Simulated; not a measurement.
# Collinear magnetic orders of Fe in Fmmm, not its usual structure

Does Fe in Fmmm, not its usual structure prefer parallel or opposed moments?

Program: an electronic-structure code. Level of theory: PBEsol; plane-wave spin-polarised DFT, collinear, default PAW files, self-consistent single point. Results are calculated unless marked as measured.

Report form: the programs' logs are mostly left out.

This is not the structure that Fe takes at ambient pressure and room temperature (bcc); it is a model or a phase of other conditions.

In doubt: warnings of the run leave room for a lower electronic state (steps 3, 5), so energies may not be the lowest and differences between runs may mislead.

### 1. Set-up

Symmetry: Fmmm, No. 69, orthorhombic system. The conventional cell has a = 3.400 Å, b = 3.452 Å, c = 3.710 Å, α = 90.00°, β = 90.00°, γ = 90.00°. Fe has 12 Fe at 2.42 to 2.53 Å nearest.

### 2. Order 1, typed as ferro ++

The first start has every moment pointing the same way.

input.yaml

```yaml
crystal:
  lattice:
    - [1.7000753688, -1.7262356591, 0.0]
    - [1.7000753688, 1.7262356591, 0.0]
    - [0.0, 0.0, 3.7097032485]
  atoms:
    - { symbol: Fe, position: [0.5, 0.5, 0.5], spin: 2.8 }
    - { symbol: Fe, position: [0.0, 0.0, 0.0], spin: 2.8 }
magnetization:
  spin_polarized: true
kpoints:
  mp_grid: { grid: [18, 18, 12] }
hamiltonian:
  xc: pbesol
scf:
  occupations: { method: fermi_dirac, width: 0.1 }
checkpoint:
  write: ground.run
  compress: false
  write_wavefunctions: false
  write_every: 100000
```

Started as:

```bash
$ dft run input.yaml --threads 2 --pin off --max-ram 5120MiB --backend cpu --events-out ev --progress --plain --runs-dir out
```

The job ended after 4.1 min (2 threads of Arm Neoverse V1, shared host; peak memory 2.1 GiB; 8 min of CPU time).

Site moment by atom:

| atom | site moment (μB) |
| --- | --- |
| Fe1 | 1.54 |
| Fe2 | -1.54 |

The run ends antiferromagnetic, with moments up to 1.54 μB; some typed moments turned over.

### 3. Order 2, typed as antiferro q=(1/2,1/2,0) +−−+

Wavevectors q are in fractions of the reciprocal vectors of the first cell as typed.

Now an order with opposed moments, at the same cutoff and smearing.

The cell is doubled to 4 atoms to hold this order.

input.yaml, the sections that differ from step 2:

```yaml
crystal:
  lattice:
    - [3.4001507376, -3.4524713182, 0.0]
    - [3.4001507376, 0.0, 0.0]
    - [0.0, 0.0, 3.7097032485]
  atoms:
    - { symbol: Fe, position: [0.0, 0.5, 0.5], spin: 2.8 }
    - { symbol: Fe, position: [0.5, 0.5, 0.5], spin: -2.8 }
    - { symbol: Fe, position: [0.0, 0.0, 0.0], spin: -2.8 }
    - { symbol: Fe, position: [0.5, 0.0, 0.0], spin: 2.8 }
kpoints:
  mp_grid: { grid: [9, 18, 12] }
# magnetization, hamiltonian, scf, checkpoint: as in step 2
```

It took 2.5 min on 2 threads; peak memory 1.4 GiB; 5 min of CPU time.

Site moment by atom:

| atom | site moment (μB) |
| --- | --- |
| Fe1 | 1.19 |
| Fe2 | -1.19 |
| Fe3 | -1.19 |
| Fe4 | 1.19 |

The run ends antiferromagnetic, with moments up to 1.19 μB, 69.3 meV an atom above the first run in free energy.

### 4. Order 3, typed as antiferro +−

The density is converged from the given moments; the state reached depends on that start.

input.yaml, the sections that differ from step 3:

```yaml
crystal:
  lattice:
    - [1.7000753688, -1.7262356591, 0.0]
    - [1.7000753688, 1.7262356591, 0.0]
    - [0.0, 0.0, 3.7097032485]
  atoms:
    - { symbol: Fe, position: [0.5, 0.5, 0.5], spin: 2.8 }
    - { symbol: Fe, position: [0.0, 0.0, 0.0], spin: -2.8 }
kpoints:
  mp_grid: { grid: [18, 18, 12] }
# magnetization, hamiltonian, scf, checkpoint: as in step 3
```

It took 28 s on 2 threads; peak memory 0.74 GiB; 55 s of CPU time.

Site moment by atom:

| atom | site moment (μB) |
| --- | --- |
| Fe1 | 1.54 |
| Fe2 | -1.54 |

The run ends antiferromagnetic, with moments up to 1.54 μB.

### 5. Run 4 (antiferro q=(1/2,1/2,0) +−+−)

This order needs a doubled cell of 4 atoms.

input.yaml, the sections that differ from step 4:

```yaml
crystal:
  lattice:
    - [3.4001507376, -3.4524713182, 0.0]
    - [3.4001507376, 0.0, 0.0]
    - [0.0, 0.0, 3.7097032485]
  atoms:
    - { symbol: Fe, position: [0.0, 0.5, 0.5], spin: 2.8 }
    - { symbol: Fe, position: [0.5, 0.5, 0.5], spin: -2.8 }
    - { symbol: Fe, position: [0.0, 0.0, 0.0], spin: 2.8 }
    - { symbol: Fe, position: [0.5, 0.0, 0.0], spin: -2.8 }
kpoints:
  mp_grid: { grid: [9, 18, 12] }
# magnetization, hamiltonian, scf, checkpoint: as in step 4
```

Run time: 74 s. Hardware: 2 threads; peak memory 1.3 GiB; 2.4 min of CPU time.

The run ends antiferromagnetic, with moments up to 1.27 μB, 56.8 meV an atom above the first run in free energy.

Between step 3 and this run (start moments [2.8, -2.8, 2.8, -2.8] μB and initial order antiferro q=(1/2,1/2,0) +-+-) the value for the largest site moment moves from 1.19 μB to 1.27 μB (+7 %).

### 6. Energies of the orders

Lowest of the starts tried; no proof of the ground state; «order kept» is no where a typed moment turned over or fell under 0.15 μB. Ranking, by row:

| typed order | final state | order kept | energy over the lowest (meV an atom) | energy (meV a magnetic atom) | largest moment (μB) | net moment (μB a cell) | atoms |
| --- | --- | --- | --- | --- | --- | --- | --- |
| antiferro +- | antiferromagnetic | yes | 0 | 0 | 1.54 | 0 | 2 |
| ferro ++ | antiferromagnetic | no | 0 | 0 | 1.54 | 0 | 2 |
| antiferro q=(1/2,1/2,0) +-+- | antiferromagnetic | yes | 56.81 | 56.81 | 1.273 | 0 | 4 |
| antiferro q=(1/2,1/2,0) +--+ | antiferromagnetic | yes | 69.31 | 69.31 | 1.186 | 0 | 4 |

### 7. What came out

```
lowest state found                : antiferromagnetic (typed antiferro +−)
largest site moment in that state : 1.54 μB
net moment a cell in that state   : 0 μB
next state                        : antiferromagnetic, 56.8 meV a magnetic atom higher
```

In words: Of the runs that finished, the antiferromagnetic state from the start «antiferro +−» lies lowest, with moments up to 1.54 μB, 57 meV a magnetic atom below the next, another antiferromagnetic state. 1 of 4 starts lost or turned typed moments, so their energies belong to the state reached, not the one typed.

**Limits.** Only free energies at a smearing of 0.1 eV are compared; with states at the Fermi level the differences shift at zero width. Only 3 distinct collinear end states were compared; further patterns, canted and longer-period orders are not in the ranking. The cell is a computed entry of a database, at its computed volume; whether it is the phase that this substance takes at low temperature was not checked, so the results belong to this structure alone.

[Logs and program files are shortened in this print: banners, set-up blocks, solver, clock and traceback lines can be left out without a mark of their own.]

[Logs are printed without paths, hosts, clocks, repeated set-up lines and the standing remarks that a program may print on its own settings, such as how far it seeks lower states.]

[Hosts, paths, dates, database ids (printed as entryN), source tags and the programs' standing remarks are cut or masked in the printed files.]

[Where a cell is said to come from a database of computed structures, the database is the Materials Project.]
